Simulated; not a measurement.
```
! title: Angle-resolved view of monolayer T-PtS2
! method: DFT, PBEsol, plane-wave PAW, default files, scalar-relativistic (and 1 further level or step)
! program: unnamed code
! settings of one run: cutoff 420 eV, 12×12×1 k-mesh, Fermi-Dirac occupations, smearing width 0.02 eV, photon energies (21.2, 150, 1486.7, 5950, 8047.8) eV, gaussian fwhm 0.2 eV, lorentzian fwhm at zero 0.05 eV, lorentzian slope 0.08 eV per eV, sample temperature 300 K, light linear, analyser angle 10 deg from the beam (unpolarised) or the polarisation (linear), emission gaussian fwhm 0.8 eV, emission angle 60 deg from the normal, DOS method Gaussian, spectral half width 0.1 eV, supercell matrix ([1, 0, 0], [0, 1, 0], [0, 0, 1]), primitive lattice ([3.5432, 0.0, 0.0], [-1.7716, 3.068501, 0.0], [0.0, 0.0, 17.287615]) Å, paw
! cost: 3 runs, 8 s in all on 2 threads of AMD EPYC 9R45, shared host (the runs of this entry)
! notes: The program’s warnings: gradients without spin orbit. Spin–orbit coupling is left out, which matters for the heavy atoms here. The affinity uses the Kohn–Sham gap, which is too small, so the true affinity is lower and the true ionisation potential usually higher.
! ionisation potential: 6.34 eV
! electron affinity (Kohn–Sham): 4.57 eV
CELL_PARAMETERS angstrom
3.54320 0.00000 0.00000
-1.77160 3.06850 0.00000
0.00000 0.00000 17.28762
ATOMIC_POSITIONS crystal
S 0.33333 0.66667 0.56995
Pt 0.00000 0.00000 0.50000
S 0.66667 0.33333 0.43005
```

[Logs are printed without paths, hosts, clocks, repeated set-up lines and the standing remarks that a program may print on its own settings, such as how far it seeks lower states.]

[Hosts, paths, dates, database ids (printed as entryN), source tags and the programs' standing remarks are cut or masked in the printed files.]

[Maps of the electrostatic potential energy from the program leave out the sawtooth potential of an applied field or a dipole correction, so their vacuum need not be flat; work functions include it.]
